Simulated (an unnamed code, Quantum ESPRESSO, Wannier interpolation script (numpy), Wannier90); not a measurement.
# Do two codes agree on the Hall response of Mo?, part 2 of 2

The same cell of Mo goes through two programs. Which numbers are robust?

unnamed code, and Quantum ESPRESSO with Wannier90; PBE, plane waves, spinors with spin–orbit coupling; Wannier interpolation.

So far. Step 4 (Interpolation on dense meshes): On the meshes from coarse to fine the spin Hall component z:xy at 300 K reads -263, -265 and -265 (hbar/e) S/cm. The last step changes it by under 1 %, so at the Fermi energy the sum has settled for this model. Step 5 (Self-consistent run, Quantum ESPRESSO): The run, held to time reversal, converged; its Fermi energy lies at 21.42 eV on this program's zero.

## Step 9: Interpolation on dense meshes

Level of this step: Wannier interpolation of PBE plane-wave DFT on spinors with spin-orbit coupling, PseudoDojo norm-conserving fully relativistic potentials; rigid bands, intrinsic parts (Wannier interpolation script (numpy)).

The same sums are made on Wannier90's model.

A script takes Wannier90's subspace and gauge as they are, with no iterations of its own, and reads the exact spin matrices. Pairs of states closer than 0.02 eV are damped in the spin and orbital sums (the key broadening serves the optics alone). Meshes are rounded to multiples of the Wannier mesh, and the results are averaged over the point group, which imposes its zeros and equalities. The key l_leaves_out drops the listed p shells from the orbital operator. 

File berry.in:

```
seed = w
model = wannier90
reduce_mesh = true
fermi_energy = 21.41887
temperature = 300
threads = 2
electrons = 6
meshes = 42 42 42  96 96 96  144 144 144
outer_window = 14.02 62.34
frozen_window = 14.02 24.42
l_leaves_out = 2  # p shells of the metals
broadening = 0.05
```

On the command line:

```console
$ python berry.py berry.in
```

The program printed:

```text
Wannier interpolation of Berry-phase quantities

 bands 38, functions 18, k-points 216 (6 6 6), neighbours 12
 states in the outer window: 30 to 36; frozen: 4 to 12
 subspace: Omega_I = 16.4704 A^2 [...]; least singular value of the projections 5.23e-02; [...]; share on the trial orbitals 0.9799
 total spread 27.7973 A^2
   n      centre (A)                     spread (A^2)
   1    0.0000    0.0000    0.0000     2.2155
   2    0.0000    0.0000    0.0000     2.2155
   3    0.0000    0.0000    0.0000     2.2951
   4    0.0000    0.0000    0.0000     2.2951
   5    0.0000    0.0000    0.0000     2.2951
   6    0.0000    0.0000    0.0000     2.2951
[...]
sums are averaged over 96 operations of the point group (48 with time reversal)
 Fermi level of the model for 6 electrons at 300 K: 21.4872 eV (+68 meV from the typed one)
 model ready after 6 s

 anomalous Hall conductivity at the Fermi level (S/cm)
   mesh            T = 0: yz          zx          xy    |  T: yz          zx          xy       seconds   points summed
   42   42   42          0.0         0.0         0.0  |         0.0         0.0         0.0      17.2     74088
   96   96   96          0.0         0.0         0.0  |         0.0         0.0         0.0       7.5     31320
  144  144  144          0.0         0.0         0.0  |         0.0         0.0         0.0      20.6     89208
 mesh 42 42 42: spin Hall z:xy x:yz y:zx    -260.7    -260.7    -260.7; orbital    4638.6    4638.6    4638.6; Nernst   0.000   0.000   0.000
 mesh 96 96 96: spin Hall z:xy x:yz y:zx    -262.2    -262.2    -262.2; orbital    4640.6    4640.6    4640.6; Nernst   0.000   0.000   0.000
 mesh 144 144 144: spin Hall z:xy x:yz y:zx    -262.8    -262.8    -262.8; orbital    4639.4    4639.4    4639.4; Nernst   0.000   0.000   0.000
 largest part removed by the averaging on the shifted mesh 42 42 42 (noise of model and mesh): ahc 0, shc 4, ohc 55

 at the Fermi level, T = 300 K: states below 6.001, density of states 0.581 /eV a cell
[...]
plasma energies xx yy zz (eV):    8.482    8.482    8.482
[...]
spin Hall conductivity ((hbar/e) S/cm); rows current, columns field
   x         0.0        0.0        0.0
             0.0        0.0     -262.8
             0.0      262.8        0.0
   y         0.0        0.0      262.8
             0.0        0.0        0.0
          -262.8        0.0        0.0
   z         0.0     -262.8        0.0
           262.8        0.0        0.0
             0.0        0.0        0.0
 orbital (atom-centred) Hall conductivity ((hbar/e) S/cm); rows current, columns field
   x         0.0        0.0        0.0
             0.0        0.0     4639.4
             0.0    -4639.4        0.0
   y         0.0        0.0    -4639.4
             0.0        0.0        0.0
          4639.4        0.0        0.0
   z         0.0     4639.4        0.0
         -4639.4        0.0        0.0
             0.0        0.0        0.0
[...]
done after 51 s
```

Wall time 51 s (2 threads of Arm Neoverse V2, shared host); peak memory 0.34 GiB.

Counting electrons on the dense mesh moves the Fermi energy by +68 meV from the typed one; the mesh and smearing of the self-consistent run and the miss of the model all enter. All sums of the script use the moved value.

The model follows the run's bands within 1.5 eV of the Fermi energy to 9.5 meV r.m.s. and 43 meV at worst, inside the 50 and 400 meV that were set as limits.

On the meshes from coarse to fine the spin Hall component z:xy at 300 K reads -261, -262 and -263 (hbar/e) S/cm. The last step changes it by under 1 %, so at the Fermi energy the sum has settled for this model.

## Step 10: Side by side

Potentials: PAW in the unnamed code, norm-conserving in Quantum ESPRESSO. Cutoffs 420 and 925.2 eV, self-consistent meshes 9×9×9 and 12×12×12, smearing 0.05 and 0.05 eV.

```csv
quantity,unnamed code,Quantum ESPRESSO
spin Hall conductivity ((hbar/e) S/cm),-265,-263
"miss along the path near the Fermi energy, r.m.s. (eV)",0.008155,0.0095
```

The runs together, line z:xy. The spin Hall conductivity, z:xy by shift of the Fermi energy, zero at the neutral filling; values in (hbar/e) S/cm:

```csv
shift of the Fermi energy (eV),unnamed code,Quantum ESPRESSO
-1.50,-288,-284
-1.40,-341,-358
-1.35,-325,-335
-1.25,-350,-354
-1.20,-380,-383
-1.10,-419,-419
-1.00,-406,-405
-0.95,-395,-393
-0.85,-374,-373
-0.75,-358,-356
-0.70,-351,-350
-0.60,-337,-336
-0.55,-329,-328
-0.45,-310,-308
-0.35,-294,-292
-0.30,-289,-287
-0.20,-280,-277
-0.10,-272,-270
-0.05,-268,-266
0.00,-265,-263
0.05,-262,-260
0.10,-260,-257
0.20,-252,-250
0.30,-242,-239
0.35,-237,-234
0.45,-229,-226
0.55,-223,-220
0.60,-220,-216
0.70,-215,-211
0.75,-212,-208
0.85,-206,-202
0.95,-199,-194
1.00,-195,-189
1.10,-181,-177
1.20,-180,-178
1.25,-160,-156
1.35,-24,-15.4
1.40,86.6,93.8
1.50,177,176
```

## Step 11: A check by hand

The volume an atom is 15.58 Å³, and its cube root, d = 2.50 Å, serves as a length scale. One conductance quantum over that length gives (e²/h)/d = 3.874×10⁻⁵ S / 2.50×10⁻⁸ cm = 1550 S/cm. The computed -263 (ħ/e) × S/cm is -0.17 of that. For a sample with a resistivity of 50 μΩ cm (σ = 2×10⁴ S/cm, a value assumed for the example) the spin Hall angle, θ = (2e/ħ) σ_s/σ, would be 2 × -263/20000 = -2.6 %; authors who leave out the factor 2 quote half of that.

## Step 12: What came out

| Quantity | Value |
| --- | --- |
| spin Hall conductivity, the unnamed code | -265 (hbar/e) S/cm |
| spin Hall conductivity, Quantum ESPRESSO | -263 (hbar/e) S/cm |

In words: The spin Hall conductivities, -265 and -263, differ by 0.75 % of the larger. Along the transition series the intrinsic spin Hall conductivity tends to be negative up to about seven s and d electrons an atom and positive beyond, following the sign of L·S. This crystal has 6, and its sign follows the trend. Over the scan the two curves (z:xy) lie furthest apart at a shift of -1.40 eV (-341 against -358), which is 4.0 % of the larger curve's peak. Both models are summed by one script on like meshes, so this tests the states and the Wannier functions, not the sum. The spin operators differ too: projected for the unnamed code, exact for Quantum ESPRESSO. postw90, at 0 K, on coarse meshes and at the typed Fermi energy (-68 meV from the one used above), gives a spin Hall component z:xy of -260 on 24×24×24; sums at 0 K on such meshes scatter, so these are rough checks. The orbital Hall values in the logs, 4330 and 4639, use the same shells but different trial orbitals. Only the intrinsic part is computed; wherever there are carriers, scattering adds side-jump and skew parts of either sign.

[Logs and program files are shortened in this print: banners, set-up blocks, solver, clock and traceback lines can be left out without a mark of their own.]

[Logs are printed without paths, hosts, clocks, repeated set-up lines and the standing remarks that a program may print on its own settings, such as how far it seeks lower states.]

[Hosts, paths, dates, database ids (printed as entryN), source tags and the programs' standing remarks are cut or masked in the printed files.]

[Where a cell is said to come from a database of computed structures, the database is the Materials Project.]

[Lattice constants of own cells that a recipe calls measured were typed without a cited source.]

[This study's Quantum ESPRESSO runs used version 7.5.]
